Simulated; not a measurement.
# Collinear magnetic orders of FeSbO4, part 2 of 2

Does FeSbO4 prefer parallel or opposed moments?

Plane-wave spin-polarised DFT; first run at PBEsol with U = 4.5 eV on Fe d; each input names its own settings.

So far, largest site moment (μB): step 2 (run 1 (ferro +)) 3.96; step 3 (run 2 (antiferro q=(0,0,1/2) +−)) 3.94; step 4 (run 3 (antiferro q=(1/2,1/2,0) +−)) 3.96.

### Step 5. Order 4, typed as antiferro q=(0,1/2,1/2) +−

Level of this step: PBEsol with U = 4.5 eV on Fe d; plane-wave spin-polarised DFT, collinear, default PAW files, self-consistent single point.

A self-consistent run from these starting moments shows which magnetic state they lead to.

The shells start from the occupation matrices of the lowest run so far, in the hope that the orders share one orbital state.

The cell is doubled to 12 atoms to hold this order.

This run holds the same structure in another cell (a 9.314 → 4.657 Å, b 6.473 → 9.314 Å, c 3.075 → 5.581 Å, α 90.0 → 33.4°, β 90.0 → 91.6°, γ 46.0 → 92.0°).

input.yaml

```yaml
crystal:
  lattice:
    - [3.2363364005, -3.3488517124, 0.0]
    - [6.472672801, 6.6977034248, 0.0]
    - [3.2363364005, 3.3488517124, 3.07510828]
  atoms:
    - { symbol: Fe, position: [0.5, 0.0, 0.5], spin: 4.0 }
    - { symbol: Fe, position: [0.5, 0.5, 0.5], spin: -4.0 }
    - { symbol: Sb, position: [0.0, 0.0, 0.0] }
    - { symbol: Sb, position: [0.0, 0.5, 0.0] }
    - { symbol: O, position: [0.30264023, 0.151320115, 0.0] }
    - { symbol: O, position: [0.30264023, 0.651320115, 0.0] }
    - { symbol: O, position: [0.69735977, 0.348679885, 0.0] }
    - { symbol: O, position: [0.69735977, 0.848679885, 0.0] }
    - { symbol: O, position: [0.19291241, 0.153543795, 0.5] }
    - { symbol: O, position: [0.19291241, 0.653543795, 0.5] }
    - { symbol: O, position: [0.80708759, 0.846456205, 0.5] }
    - { symbol: O, position: [0.80708759, 0.346456205, 0.5] }
magnetization:
  spin_polarized: true
kpoints:
  mp_grid: { grid: [5, 7, 7] }
hamiltonian:
  xc: pbesol
  hubbard:
    occupation_matrices:
      a0_more:
        matrix:
          - [0.9945, 0.0, 0.0, -0.0025, 0.0]
          - [0.0, 0.9915, 0.0, 0.0, 0.0]
          - [0.0, 0.0, 0.9972, 0.0, 0.0]
          - [-0.0025, 0.0, 0.0, 0.9938, 0.0]
          - [0.0, 0.0, 0.0, 0.0, 0.9972]
      a0_less:
        matrix:
          - [0.1172, 0.0, 0.0, 0.0889, 0.0]
          - [0.0, 0.3265, 0.0, 0.0, 0.0]
          - [0.0, 0.0, 0.1105, 0.0, 0.0]
          - [0.0889, 0.0, 0.0, 0.2059, 0.0]
          - [0.0, 0.0, 0.0, 0.0, 0.105]
    sites:
      - { site: 0, l: d, u_eff: 4.5, starting_ns: [{ spin: up, occupation_matrix: a0_more }, { spin: down, occupation_matrix: a0_less }] }
      - { site: 1, l: d, u_eff: 4.5, starting_ns: [{ spin: up, occupation_matrix: a0_less }, { spin: down, occupation_matrix: a0_more }] }
    projectors: ortho-atomic
scf:
  occupations: { method: fermi_dirac, width: 0.1 }
  lower_state_search: "off"
checkpoint:
  write: ground.run
  compress: false
  write_wavefunctions: false
  write_every: 100000
```

Command:

```bash
$ dft run input.yaml --threads 4 --pin off --max-ram 8192MiB --backend cpu --events-out ev --progress --plain --runs-dir out
```

Numbers of over 12 decimals in the logs are rounded to 6 here.

What it wrote:

```text
[...]
Crystal: 12 atoms, lattice volume = 133.312 Å³
Basis set: ecut = 420 eV, 2599 PW (Γ)
Bands: 71, of which v1, the nominal top of the filled ones, is band 55 counted from 1 (54 counted from 0)
Symmetry: 4 space group operations
[...]
k-points: 72 of 245
[...]
Starting moments: Σ|m| = 8 μB on 2 of 12 sites
[...]
Free energy (F): -26192.703667 eV
[...]
Internal energy: -26192.703635 eV  (E = F + TS)
E sigma→0 (E₀):  -26192.703651 eV
Entropy (-TS):   -0.000031 eV (-0.003 meV/atom)
Fermi energy:    10.537949 eV
[...]
--- Specified on-site occupations, and those of the state reported ---
  electrons in the specified blocks: 11.6786 specified, 11.6814 found
[...]
Occupation matrices written to <dir>
[key lines of the parts left out:]
SCF converged after 14 iterations
Magnetization: 0.0000 μB (55.0000 up, 55.0000 down)
```

It took 16 s on 4 threads of Arm Neoverse V1, shared host; peak memory 1.3 GiB.

The run ends antiferromagnetic, with moments up to 3.94 μB, 8.43 meV an atom below the first run in free energy.

### Step 6. Start 5: antiferro q=(0,1/2,0) +−

To compare like with like, the orbital state of the lowest run so far is carried over.

This order needs a doubled cell of 12 atoms.

This run holds the same structure in another cell (c 5.581 → 3.075 Å, α 33.4 → 90.0°, β 91.6 → 90.0°).

input.yaml

```yaml
crystal:
  lattice:
    - [3.2363364005, -3.3488517124, 0.0]
    - [6.472672801, 6.6977034248, 0.0]
    - [0.0, 0.0, 3.07510828]
  atoms:
    - { symbol: Fe, position: [0.5, 0.25, 0.5], spin: 4.0 }
    - { symbol: Fe, position: [0.5, 0.75, 0.5], spin: -4.0 }
    - { symbol: Sb, position: [0.0, 0.0, 0.0] }
    - { symbol: Sb, position: [0.0, 0.5, 0.0] }
    - { symbol: O, position: [0.30264023, 0.151320115, 0.0] }
    - { symbol: O, position: [0.30264023, 0.651320115, 0.0] }
    - { symbol: O, position: [0.69735977, 0.348679885, 0.0] }
    - { symbol: O, position: [0.69735977, 0.848679885, 0.0] }
    - { symbol: O, position: [0.19291241, 0.403543795, 0.5] }
    - { symbol: O, position: [0.19291241, 0.903543795, 0.5] }
    - { symbol: O, position: [0.80708759, 0.096456205, 0.5] }
    - { symbol: O, position: [0.80708759, 0.596456205, 0.5] }
magnetization:
  spin_polarized: true
kpoints:
  mp_grid: { grid: [6, 3, 8] }
hamiltonian:
  xc: pbesol
  hubbard:
    occupation_matrices:
      a0_more:
        matrix:
          - [0.9944, 0.0, 0.0, -0.0028, 0.0]
          - [0.0, 0.9917, 0.0, 0.0, 0.0]
          - [0.0, 0.0, 0.9972, 0.0, 0.0]
          - [-0.0028, 0.0, 0.0, 0.9934, 0.0]
          - [0.0, 0.0, 0.0, 0.0, 0.9972]
      a0_less:
        matrix:
          - [0.1185, 0.0, 0.0, 0.0907, -0.0007]
          - [0.0, 0.3254, 0.0002, 0.0, 0.0]
          - [0.0, 0.0002, 0.1099, 0.0, 0.0]
          - [0.0907, 0.0, 0.0, 0.2095, -0.0005]
          - [-0.0007, 0.0, 0.0, -0.0005, 0.1035]
    sites:
      - { site: 0, l: d, u_eff: 4.5, starting_ns: [{ spin: up, occupation_matrix: a0_more }, { spin: down, occupation_matrix: a0_less }] }
      - { site: 1, l: d, u_eff: 4.5, starting_ns: [{ spin: up, occupation_matrix: a0_less }, { spin: down, occupation_matrix: a0_more }] }
    projectors: ortho-atomic
scf:
  occupations: { method: fermi_dirac, width: 0.1 }
  lower_state_search: "off"
checkpoint:
  write: ground.run
  compress: false
  write_wavefunctions: false
  write_every: 100000
```

What it wrote:

```text
[...]
Crystal: 12 atoms, lattice volume = 133.312 Å³
Basis set: ecut = 420 eV, 2603 PW (Γ)
Bands: 71, of which v1, the nominal top of the filled ones, is band 55 counted from 1 (54 counted from 0)
Symmetry: 4 space group operations
[...]
k-points: 50 of 144
[...]
Starting moments: Σ|m| = 8 μB on 2 of 12 sites
[...]
Free energy (F): -26192.648797 eV
[...]
Internal energy: -26192.648476 eV  (E = F + TS)
E sigma→0 (E₀):  -26192.648636 eV
Entropy (-TS):   -0.000321 eV (-0.027 meV/atom)
Fermi energy:    10.583395 eV
[...]
--- Specified on-site occupations, and those of the state reported ---
  electrons in the specified blocks: 11.6814 specified, 11.6653 found
[...]
Occupation matrices written to <dir>
[key lines of the parts left out:]
SCF converged after 14 iterations
Magnetization: 0.0000 μB (55.0000 up, 55.0000 down)
```

Wall time 12 s (4 threads); peak memory 1.1 GiB.

The run ends antiferromagnetic, with moments up to 3.95 μB, 3.86 meV an atom below the first run in free energy.

### Step 7. Start 6: antiferro q=(1/2,1/2,1/2) +−

The shells start from the occupation matrices of the lowest run so far, in the hope that the orders share one orbital state.

The cell is doubled to 12 atoms to hold this order.

This run holds the same structure in another cell (a 4.657 → 9.314 Å, b 9.314 → 6.473 Å, c 3.075 → 5.581 Å, α 90.0 → 54.6°, β 90.0 → 33.4°, γ 92.0 → 46.0°).

input.yaml, the sections that differ from step 6:

```yaml
crystal:
  lattice:
    - [6.472672801, -6.6977034248, 0.0]
    - [6.472672801, 0.0, 0.0]
    - [3.2363364005, -3.3488517124, 3.07510828]
  atoms:
    - { symbol: Fe, position: [0.75, 0.5, 0.5], spin: 4.0 }
    - { symbol: Fe, position: [0.25, 0.5, 0.5], spin: -4.0 }
    - { symbol: Sb, position: [0.0, 0.0, 0.0] }
    - { symbol: Sb, position: [0.5, 0.0, 0.0] }
    - { symbol: O, position: [0.0, 0.30264023, 0.0] }
    - { symbol: O, position: [0.5, 0.30264023, 0.0] }
    - { symbol: O, position: [0.0, 0.69735977, 0.0] }
    - { symbol: O, position: [0.5, 0.69735977, 0.0] }
    - { symbol: O, position: [0.44291241, 0.80708759, 0.5] }
    - { symbol: O, position: [0.94291241, 0.80708759, 0.5] }
    - { symbol: O, position: [0.05708759, 0.19291241, 0.5] }
    - { symbol: O, position: [0.55708759, 0.19291241, 0.5] }
kpoints:
  mp_grid: { grid: [5, 5, 10] }
# magnetization, hamiltonian, scf, checkpoint: as in step 6
```

What it wrote:

```text
[...]
Free energy (F): -26192.665234 eV
[...]
Internal energy: -26192.665190 eV  (E = F + TS)
E sigma→0 (E₀):  -26192.665212 eV
Entropy (-TS):   -0.000044 eV (-0.004 meV/atom)
Fermi energy:    10.510794 eV
[...]
--- Specified on-site occupations, and those of the state reported ---
  electrons in the specified blocks: 11.6814 specified, 11.6718 found
[...]
Occupation matrices written to <dir>
[key lines of the parts left out:]
SCF converged after 14 iterations
Magnetization: 0.0000 μB (55.0000 up, 55.0000 down)
```

The job ended after 18 s (4 threads; peak memory 1.4 GiB; 69 s of CPU time).

The run ends antiferromagnetic, with moments up to 3.95 μB, 5.23 meV an atom below the first run in free energy.

### Step 8. Start 7: antiferro q=(0,0,1/2) +−

An open shell under U can end in several orbital states, so this order is run again from the occupation matrices of the lowest run so far.

input.yaml, the sections that differ from step 7:

```yaml
crystal:
  lattice:
    - [3.2363364005, -3.3488517124, 0.0]
    - [3.2363364005, 3.3488517124, 0.0]
    - [0.0, 0.0, 6.15021656]
  atoms:
    - { symbol: Fe, position: [0.5, 0.5, 0.25], spin: 4.0 }
    - { symbol: Fe, position: [0.5, 0.5, 0.75], spin: -4.0 }
    - { symbol: Sb, position: [0.0, 0.0, 0.0] }
    - { symbol: Sb, position: [0.0, 0.0, 0.5] }
    - { symbol: O, position: [0.30264023, 0.30264023, 0.0] }
    - { symbol: O, position: [0.30264023, 0.30264023, 0.5] }
    - { symbol: O, position: [0.69735977, 0.69735977, 0.0] }
    - { symbol: O, position: [0.69735977, 0.69735977, 0.5] }
    - { symbol: O, position: [0.19291241, 0.80708759, 0.25] }
    - { symbol: O, position: [0.19291241, 0.80708759, 0.75] }
    - { symbol: O, position: [0.80708759, 0.19291241, 0.25] }
    - { symbol: O, position: [0.80708759, 0.19291241, 0.75] }
kpoints:
  mp_grid: { grid: [6, 6, 4] }
# magnetization, hamiltonian, scf, checkpoint: as in step 7
```

What it wrote:

```text
[...]
Crystal: 12 atoms, lattice volume = 133.312 Å³
Basis set: ecut = 420 eV, 2593 PW (Γ)
Bands: 71, of which v1, the nominal top of the filled ones, is band 55 counted from 1 (54 counted from 0)
Symmetry: 4 space group operations
k-points: 60 of 144
[...]
Starting moments: Σ|m| = 8 μB on 2 of 12 sites
[...]
Free energy (F): -26192.692498 eV
[...]
Internal energy: -26192.692454 eV  (E = F + TS)
E sigma→0 (E₀):  -26192.692476 eV
Entropy (-TS):   -0.000044 eV (-0.004 meV/atom)
Fermi energy:    10.521526 eV
[...]
--- Specified on-site occupations, and those of the state reported ---
  electrons in the specified blocks: 11.6814 specified, 11.6784 found
[...]
Occupation matrices written to <dir>
[key lines of the parts left out:]
SCF converged after 15 iterations
Magnetization: 0.0000 μB (55.0000 up, 55.0000 down)
```

Run time: 33 s. Hardware: 4 threads; peak memory 1.3 GiB.

The run ends antiferromagnetic, with moments up to 3.94 μB, 7.50 meV an atom below the first run in free energy.

It ends on the same state as the earlier run of this order.

### Step 9. Run 8 (antiferro q=(1/2,1/2,0) +−)

An open shell under U can end in several orbital states, so this order is run again from the occupation matrices of the lowest run so far.

input.yaml, the sections that differ from step 8:

```yaml
crystal:
  lattice:
    - [6.472672801, -6.6977034248, 0.0]
    - [6.472672801, 0.0, 0.0]
    - [0.0, 0.0, 3.07510828]
  atoms:
    - { symbol: Fe, position: [0.0, 0.5, 0.5], spin: 4.0 }
    - { symbol: Fe, position: [0.5, 0.5, 0.5], spin: -4.0 }
    - { symbol: Sb, position: [0.0, 0.0, 0.0] }
    - { symbol: Sb, position: [0.5, 0.0, 0.0] }
    - { symbol: O, position: [0.0, 0.30264023, 0.0] }
    - { symbol: O, position: [0.5, 0.30264023, 0.0] }
    - { symbol: O, position: [0.0, 0.69735977, 0.0] }
    - { symbol: O, position: [0.5, 0.69735977, 0.0] }
    - { symbol: O, position: [0.69291241, 0.80708759, 0.5] }
    - { symbol: O, position: [0.19291241, 0.80708759, 0.5] }
    - { symbol: O, position: [0.30708759, 0.19291241, 0.5] }
    - { symbol: O, position: [0.80708759, 0.19291241, 0.5] }
kpoints:
  mp_grid: { grid: [3, 6, 8] }
# magnetization, hamiltonian, scf, checkpoint: as in step 8
```

What it wrote:

```text
[...]
Crystal: 12 atoms, lattice volume = 133.312 Å³
Basis set: ecut = 420 eV, 2593 PW (Γ)
Bands: 71, of which v1, the nominal top of the filled ones, is band 55 counted from 1 (54 counted from 0)
Symmetry: 4 space group operations
k-points: 50 of 144
[...]
Starting moments: Σ|m| = 8 μB on 2 of 12 sites
[...]
Free energy (F): -26192.643571 eV
[...]
Internal energy: -26192.643229 eV  (E = F + TS)
E sigma→0 (E₀):  -26192.643400 eV
Entropy (-TS):   -0.000342 eV (-0.029 meV/atom)
Fermi energy:    10.581064 eV
[...]
--- Specified on-site occupations, and those of the state reported ---
  electrons in the specified blocks: 11.6814 specified, 11.6634 found
[...]
Occupation matrices written to <dir>
[key lines of the parts left out:]
SCF converged after 15 iterations
Magnetization: 0.0000 μB (55.0000 up, 55.0000 down)
```

Run time: 14 s. Hardware: 4 threads; peak memory 1.1 GiB; 54 s of CPU time.

The run ends antiferromagnetic, with moments up to 3.96 μB, 3.42 meV an atom below the first run in free energy.

It ends on the same state as the earlier run of this order.

### Step 10. Start 9: ferro +

The same order again, its shells started from the orbital state of the lowest run.

input.yaml

```yaml
crystal:
  lattice:
    - [3.2363364005, -3.3488517124, 0.0]
    - [3.2363364005, 3.3488517124, 0.0]
    - [0.0, 0.0, 3.07510828]
  atoms:
    - { symbol: Fe, position: [0.5, 0.5, 0.5], spin: 4.0 }
    - { symbol: Sb, position: [0.0, 0.0, 0.0] }
    - { symbol: O, position: [0.30264023, 0.30264023, 0.0] }
    - { symbol: O, position: [0.69735977, 0.69735977, 0.0] }
    - { symbol: O, position: [0.19291241, 0.80708759, 0.5] }
    - { symbol: O, position: [0.80708759, 0.19291241, 0.5] }
magnetization:
  spin_polarized: true
kpoints:
  mp_grid: { grid: [6, 6, 8] }
hamiltonian:
  xc: pbesol
  hubbard:
    occupation_matrices:
      a0_more:
        matrix:
          - [0.9944, 0.0, 0.0, -0.0028, 0.0]
          - [0.0, 0.9917, 0.0, 0.0, 0.0]
          - [0.0, 0.0, 0.9972, 0.0, 0.0]
          - [-0.0028, 0.0, 0.0, 0.9934, 0.0]
          - [0.0, 0.0, 0.0, 0.0, 0.9972]
      a0_less:
        matrix:
          - [0.1185, 0.0, 0.0, 0.0907, -0.0007]
          - [0.0, 0.3254, 0.0002, 0.0, 0.0]
          - [0.0, 0.0002, 0.1099, 0.0, 0.0]
          - [0.0907, 0.0, 0.0, 0.2095, -0.0005]
          - [-0.0007, 0.0, 0.0, -0.0005, 0.1035]
    sites:
      - { site: 0, l: d, u_eff: 4.5, starting_ns: [{ spin: up, occupation_matrix: a0_more }, { spin: down, occupation_matrix: a0_less }] }
    projectors: ortho-atomic
scf:
  occupations: { method: fermi_dirac, width: 0.1 }
  lower_state_search: "off"
checkpoint:
  write: ground.run
  compress: false
  write_wavefunctions: false
  write_every: 100000
```

What it wrote:

```text
[...]
Crystal: 6 atoms, lattice volume = 66.656 Å³
Basis set: ecut = 420 eV, 1291 PW (Γ)
Bands: 36, of which v1, the nominal top of the filled ones, is band 28 counted from 1 (27 counted from 0)
Symmetry: 4 space group operations
k-points: 100 of 288
[...]
Starting moments: Σ|m| = 4 μB on 1 of 6 sites
[...]
Free energy (F): -13096.301259 eV
[...]
Internal energy: -13096.300936 eV  (E = F + TS)
E sigma→0 (E₀):  -13096.301097 eV
Entropy (-TS):   -0.000323 eV (-0.054 meV/atom)
Fermi energy:    10.495591 eV
[...]
--- Specified on-site occupations, and those of the state reported ---
  electrons in the specified blocks: 5.8407 specified, 5.8269 found
[...]
Occupation matrices written to <dir>
[key lines of the parts left out:]
SCF converged after 14 iterations
Magnetization: 4.9995 μB (29.9998 up, 25.0002 down)
```

The job ended after 9.2 s (4 threads; peak memory 0.68 GiB).

The run ends ferromagnetic, with moments up to 3.96 μB.

It ends on the same state as the earlier run of this order.

### Step 11. Energies of the orders

Lowest of the starts tried; no proof of the ground state. Ranking, by row:

```
                 typed order        final state  order kept  energy over the lowest (meV an atom)  energy (meV a magnetic atom)  largest moment (μB)  net moment (μB a cell)  atoms
  antiferro q=(0,1/2,1/2) +-  antiferromagnetic         yes                                     0                             0                3.936                       0     12
    antiferro q=(0,0,1/2) +-  antiferromagnetic         yes                                 0.931                         5.584                3.939                       0     12
antiferro q=(1/2,1/2,1/2) +-  antiferromagnetic         yes                                 3.203                         19.22                3.945                       0     12
    antiferro q=(0,1/2,0) +-  antiferromagnetic         yes                                 4.572                         27.43                3.954                       0     12
  antiferro q=(1/2,1/2,0) +-  antiferromagnetic         yes                                 5.008                         30.05                3.956                       0     12
                     ferro +      ferromagnetic         yes                                 8.429                         50.58                3.964                       5      6
```

### Step 12. Against a Heisenberg model

Couplings from a run on the lowest state (constrained moments), for some of the shells:

```
 pair  distance (Å)  mean J (meV)  range within the shell (meV)
Fe–Fe          3.08         -7.37                             0
Fe–Fe          4.66        -0.384                         0.034
Fe–Fe          5.58         -1.03                         0.027
Fe–Fe          6.15        -0.257                             0
Fe–Fe          6.47       -0.0840                             0
Fe–Fe          6.70         -2.68                             0
Fe–Fe          7.17       0.00919                             0
Fe–Fe          7.37        0.0401                             0
```

With E = −Σ J e·e over ordered pairs, summed pair by pair out to 11.40 Å, the orders cost (meV a magnetic atom):

```
                 typed order  self-consistent  from the couplings
  antiferro q=(0,1/2,1/2) +-              0.0                 0.0
    antiferro q=(0,0,1/2) +-              5.6                 5.3
antiferro q=(1/2,1/2,1/2) +-             19.2                18.3
    antiferro q=(0,1/2,0) +-             27.4                30.2
  antiferro q=(1/2,1/2,0) +-             30.0                31.0
                     ferro +             50.6                50.8
```

### Step 13. Summary of results

```yaml
lowest_state_found: antiferromagnetic (typed antiferro q=(0,1/2,1/2) +−)
largest_site_moment_in_that_state: 3.94 μB
net_moment_a_cell_in_that_state: 0 μB
next_state: antiferromagnetic, 5.58 meV a magnetic atom higher
```

In words: Of the runs that finished, the antiferromagnetic state from the start «antiferro q=(0,1/2,1/2) +−» lies lowest, with moments up to 3.94 μB, 5.6 meV a magnetic atom below the next, another antiferromagnetic state. The moments on Fe change by no more than 1 % between the orders, so they keep their size. A coupling run on the lowest state with moments reads a negative rotation (-0.37 meV a cell at q = (0.17, -0.50, 0.25) of its cell, a point of a coarse mesh), so another order, collinear or not, may lie lower; for orders in the ranking the self-consistent energies outweigh this reading. The couplings rank the orders as the self-consistent runs do; the largest miss is 2.72 meV, on an order at 27.4 meV.

To bear in mind: The k meshes of the cells are not all equivalent, which blurs small differences. Only the starts of this study were tried; further patterns, canted and longer-period orders are not in the ranking. The cell is a computed entry of a database, at its computed volume; whether it is the phase that this substance takes at low temperature was not checked, so the results belong to this structure alone. The program's own search for lower states was off in the run that this rests on.

[Logs and program files are shortened in this print: banners, set-up blocks, solver, clock and traceback lines can be left out without a mark of their own.]

[Logs are printed without paths, hosts, clocks, repeated set-up lines and the standing remarks that a program may print on its own settings, such as how far it seeks lower states.]

[Hosts, paths, dates, database ids (printed as entryN), source tags and the programs' standing remarks are cut or masked in the printed files.]

[Where a cell is said to come from a database of computed structures, the database is the Materials Project.]
